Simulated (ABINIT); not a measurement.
BiTeI (P3m1), treated twice.

```xyz
3
Lattice="4.3390 0.0000 0.0000 -2.1695 3.7577 0.0000 0.0000 0.0000 6.8540" Properties=species:S:1:pos:R:3 pbc="T T T"
Bi    0.0000    0.0000    6.3128
Te    2.1695    1.2526    4.6261
I     0.0000    2.5051    1.5305
```

 The runs that relaxed it are not among those shown. Spin-orbit coupling is left out unless a run names it.

The first (ABINIT, G0W0 on LDA, norm-conserving files, 3×3×2 mesh, 228 bands, screening to 130.6 eV, Godby-Needs plasmon pole) moved the gap on the mesh from 1.12 eV to 1.58 eV.

What gap does the second give (ABINIT, evGW on LDA, norm-conserving files, 3×3×2 mesh, 228 bands, screening to 130.6 eV, Godby-Needs plasmon pole, carried to self-consistency)?

1.72 eV, that is +0.15 eV from the first. Updating W too weakens the screening and widens the gap further.

The 3×3×2 mesh is coarse for this cell, which bears on the long-range parts of exchange and screening.

Where an edge is built on 6p states of lead, bismuth or thallium, scalar-relativistic gaps usually stand too wide, by a few tenths to over one eV.

Measured cost of this study's runs, whether or not they are used above (ABINIT, LDA, BiTeI, 3 atoms, cutoff 34 Ha), all on 8 MPI ranks of Arm Neoverse V1, shared host:

| run | k-mesh | bands | screening cutoff | frequencies | runs | wall time |
| --- | --- | --- | --- | --- | --- | --- |
| SCF | 6×6×4 | – | – | – | 1 | 29 s |
| states at fixed density | 3×3×2 | 250 | – | – | 1 | 92 s |
| screening | 3×3×2 | 228 | 4.8 Ha | plasmon pole | 1 | 37 s |
| G0W0 self-energy | 3×3×2 | 228 | 4.8 Ha | plasmon pole | 1 | 18 s |
| screening, one cycle | 3×3×2 | 228 | 4.8 Ha | plasmon pole | 4 | 16 to 26 s each |
| evGW self-energy, one cycle | 3×3×2 | 228 | 4.8 Ha | plasmon pole | 2 | 2.4 min each |

Each time is that of one step. Some steps read the files of earlier runs, which need not all be listed here.

[Paths, hosts, dates, memory and timing lines, banners, echoed tables and standing remarks are left out of the program output.]

[Logs are printed without paths, hosts, clocks, repeated set-up lines and the standing remarks that a program may print on its own settings, such as how far it seeks lower states.]

[Runs of the session that timed out or met a known fault of the program may be left out.]

[Hosts, paths, dates, database ids (printed as entryN), source tags and the programs' standing remarks are cut or masked in the printed files.]

[G0W0 gaps are taken among the corrected bands and points alone; a level outside them can change the order at an edge.]

[Where the unnamed code stands beside ABINIT at settings called matched, ABINIT's density can come from a denser mesh and the files from another edition; pairs whose starting gaps differed by over 0.03 eV were left out, so agreement reads better than it is.]
